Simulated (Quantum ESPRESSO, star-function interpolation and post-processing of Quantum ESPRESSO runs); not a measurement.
# Fermi level of p-type rutile TiO₂ from the curvature masses of its valence band

Rutile TiO₂ is normally n-type, and holes are hard to put into it. Anyone who tries needs to know where the Fermi level would lie: it fixes the barrier at a contact, and the closer it comes to the valence band, the more cheaply the crystal forms the donor defects that remove the holes again. Here the level is worked out for a chosen hole density at room temperature, from nothing but the curvature of the valence band at its top. The first attempt below contains an error in one prefactor, which is found and corrected further on.

## From curvature to carrier density

Count the energy $E$ downward from the valence band edge, so that holes have positive energy. Near the edge the band is taken as a parabolic ellipsoid with masses $m_1, m_2, m_3$. Stretching $k$ along each axis turns the ellipsoid into a sphere with the single mass $m_d=(m_1m_2m_3)^{1/3}$, and counting states in the sphere for both spins gives

$$g(E)=\frac{1}{2\pi^2}\left(\frac{2m_d}{\hbar^2}\right)^{3/2}\sqrt{E}.$$

The hole density is the integral of $g(E)$ times the Fermi function. It has the form $p=N_vF_{1/2}(\eta)$, where $\eta$ is the depth of the Fermi level inside the band in units of $k_BT$, and $N_v$, the effective density of states, collects the prefactors. The bands are assumed rigid, with every acceptor ionised.

For $\eta$ well below zero, $F_{1/2}$ can be expanded in powers of $e^{\eta}$. Inverting the series, with $u=p/N_v$, gives

$$\eta=\ln u+\frac{u}{\sqrt8}-\left(\frac{\sqrt3}{9}-\frac{3}{16}\right)u^2+\dots$$

The first term alone is Boltzmann statistics.

| quantity | symbol | value | unit | origin |
| --- | --- | --- | --- | --- |
| temperature | $T$ | 300 | K | chosen condition |
| hole density | $p$ | 3.00×10¹⁸ | cm⁻³ | chosen condition |
| longitudinal mass of the valence valley at the Γ point | $m_l$ | 4.16 | m₀ | computed [1] |
| transverse mass (twofold) of the valence valley at the Γ point | $m_t$ | 2.46 | m₀ | computed [1] |
| number of equivalent valleys in the zone | $g$ | 1 | – | computed [1] |
| distance to the next valence band at the same k point (context) | $\Delta E_{band}$ | 0.441 | eV | computed [1] |
| fundamental gap, direct, from the Γ point to the Γ point (context) | $E_g$ | 1.88 | eV | computed [1] |
| measured gap of the crystal, as context (experimental band gap, quoted) | $E_g^{exp}$ | 3.03 | eV | measured [2] |

[1] Computed: Quantum ESPRESSO 7.5, DFT PBEsol, spin-orbit coupling, plane waves, PseudoDojo fully relativistic norm-conserving pseudopotentials.

[2] Measured: "Polaron-induced phonon localization and stiffening in rutile TiO$_2$" (2016, arXiv:1612.05679); literature value quoted in passing in the theory discussion; measurement method and temperature not stated.

Constants: $k_B$ = 8.6173×10⁻⁵ eV/K; $h$ = 6.6261×10⁻³⁴ J s; $k_B$ = 1.3806×10⁻²³ J/K; $m_0$ = 9.1094×10⁻³¹ kg; $\hbar$ = 1.0546×10⁻³⁴ J s.

The masses come from a band calculation on the measured cell, held fixed; the starting structure was taken from the Crystallography Open Database.

## First attempt

The thermal energy is

$$k_BT=8.6173\times10^{-5}\ \text{eV/K}\times300\ \text{K}=0.02585\ \text{eV}.$$

The transverse mass counts twice in the density-of-states mass:

$$m_d=(4.16\times2.46^2)^{1/3}\,m_0=2.93\,m_0.$$

Next comes the effective density of states for a free-electron mass. Since $g(E)$ was written with $\hbar$, the same constant is used here, and the factor $10^{-6}$ converts m⁻³ to cm⁻³:

$$N_0=2\left(\frac{2\pi m_0k_BT}{\hbar^2}\right)^{3/2}$$

$$=2\left(\frac{2\pi\times9.1094\times10^{-31}\times1.3806\times10^{-23}\times300}{(1.0546\times10^{-34})^2}\right)^{3/2}\times10^{-6}=6.224\times10^{21}\ \text{cm}^{-3}.$$

## A check on the size

$N_0$ should amount to two states, one for each spin, in a cube whose edge is the thermal wavelength. A free electron of 1 eV has a wavelength of roughly 1.2 nm. At $k_BT$, about one fortieth of that energy, the wavelength is some six times longer, and the thermal wavelength is smaller than this by $\sqrt\pi$, which leaves about 4 nm. Two states in such a cube make roughly $3\times10^{19}$ cm⁻³. The value above is some two hundred times larger and would need a cube edge of only about 0.7 nm.

The fault lies in the constant. Carrying out the integral over $g(E)$ gives

$$N_0=2\left(\frac{m_0k_BT}{2\pi\hbar^2}\right)^{3/2}=2\left(\frac{2\pi m_0k_BT}{h^2}\right)^{3/2}.$$

With $\hbar$ the factor $2\pi$ belongs in the denominator; with $h$ it belongs in the numerator. The first attempt mixed the two forms and so gained a factor $(2\pi)^3$. A check of units can't catch this, because $h$ and $\hbar$ share the same unit. Left in place, the error would have moved the Fermi level about 0.14 eV farther into the gap, a position that doesn't look absurd by itself.

## Corrected values

With $h$ in its place,

$$N_0=2\left(\frac{2\pi\times9.1094\times10^{-31}\times1.3806\times10^{-23}\times300}{(6.6261\times10^{-34})^2}\right)^{3/2}\times10^{-6}=2.509\times10^{19}\ \text{cm}^{-3},$$

in line with the rough count. The thermal energy and $m_d$ stand as before. For the single valley at Γ,

$$N_v=g\left(\frac{m_d}{m_0}\right)^{3/2}N_0=1\times2.93^{3/2}\times2.509\times10^{19}=1.26\times10^{20}\ \text{cm}^{-3},$$

$$u=\frac{3.00\times10^{18}}{1.26\times10^{20}}=0.02381.$$

Boltzmann statistics gives $\ln(0.02381)=-3.738$. The series gives

$$\eta=\ln(0.02381)+\frac{0.02381}{\sqrt8}-\left(\frac{\sqrt3}{9}-\frac{3}{16}\right)\times0.02381^2=-3.729.$$

The second term is 0.008418 and the third only $2.806\times10^{-6}$, so degeneracy hardly matters here. The distance of the Fermi level from the band edge, positive in the gap, is

$$\delta=-\eta k_BT=3.729\times0.02585\ \text{eV}=96.39\ \text{meV}.$$

| quantity | by hand | reference | unit | hand value less reference |
| --- | --- | --- | --- | --- |
| Fermi level from the edge, parabolic valleys | 96.39 | 92 (a) | meV | +4.4 |

(a) Full calculation: star-function interpolation and post-processing of Quantum ESPRESSO runs, DFT PBEsol, spin-orbit coupling, plane waves, PseudoDojo fully relativistic norm-conserving pseudopotentials.

## What the difference of 4.4 meV means

The Fermi level lies in the gap, about 96 meV above the valence band edge. The reference is a calculation too: it fills the full interpolated bands to the same density, and puts the level 4.4 meV closer to the edge. To reproduce it, the parabolic formula would need an $N_v$ smaller by about 15 per cent, or an $m_d$ smaller by about a tenth.

That sign rules out the usual suspects. In Kane's dispersion, $E(1+\alpha E)=\hbar^2k^2/2m$, the density of states rises by the factor $1+\tfrac52\alpha E$. The thermal mean of $E$ is $\tfrac32k_BT$, so $N_v$ grows by $1+\tfrac{15}{4}\alpha k_BT$, and a positive $\alpha$ would widen the difference. Further bands would also add states; the next one at Γ lies 0.441 eV away, about 17 $k_BT$, and is practically empty of holes.

Two explanations remain, both conjectures. The band may become lighter away from its top, which corresponds to an $\alpha$ between roughly −1 and −2 eV⁻¹. Or the interpolation may be at fault. It starts from an 8 × 8 × 12 mesh, and for a cell edge of around half a nanometre the first points beside Γ lie some tens of meV below the edge, about as deep as the typical hole. The curvature that matters is then set largely by the interpolating functions, and the finer mesh of 50 × 50 × 77 points adds no new band energies. The reference is rated as good to about a meV, which may therefore be too hopeful. Band energies computed directly between Γ and the first mesh points, down to the depth of a typical hole, would decide between the two.

Both results use the same Kohn-Sham bands, so the comparison doesn't test the functional. The Fermi level is forgiving in this respect: a factor $f$ in $N_v$ moves it by only $k_BT\ln f$, and an error of 20 per cent in $m_d$ by about 7 meV. A factor of two in the hole density, easily missed in a doped oxide, moves it by about 18 meV. The computed gap, well below the quoted measured one, doesn't enter $\delta$; it would matter for the distance to the conduction band.

## Where the formula holds

- **Doping.** Boltzmann statistics suffices while $p$ is far below $N_v$, and the series serves until the two are comparable. Beyond that the Fermi integral must be solved numerically. Heavy doping also smears and shifts the band edge, and an impurity band may form.
- **Temperature.** On cooling, holes return to their acceptors, and the level follows from charge neutrality with the acceptor levels included. On strong heating, holes reach parts of the band where the parabola fails, and the full density of states is needed.
- **Size.** The crystal must be much thicker than the thermal wavelength of the holes, a few nanometres. In thinner layers the band splits into subbands, which have to be counted one by one.
- **Coupling to the lattice.** This is the most serious limit for rutile. Holes from acceptors tend to localise on neighbouring oxygen ions as small polarons. The free-hole density is then below the acceptor density, and the level is governed by the occupation of localised states. The 96 meV applies to holes that are actually free in the band.

Measured cost of this study's runs, whether or not they are used above (Quantum ESPRESSO's pw.x, PBEsol, spin-orbit, TiO2, 6 atoms, cutoff 84 Ry), all on 4 MPI ranks of Arm Neoverse V1, shared host:

| run | k-mesh | dense mesh | wall time |
| --- | --- | --- | --- |
| SCF | 6×6×10 | – | 8.2 min |
| states at fixed density | 8×8×12 | 8×8×12 | 4.4 min |
| bands at fixed density | – | – | 8.4 min |

Each time is that of one step. Some steps read the files of earlier runs, which need not all be listed here.
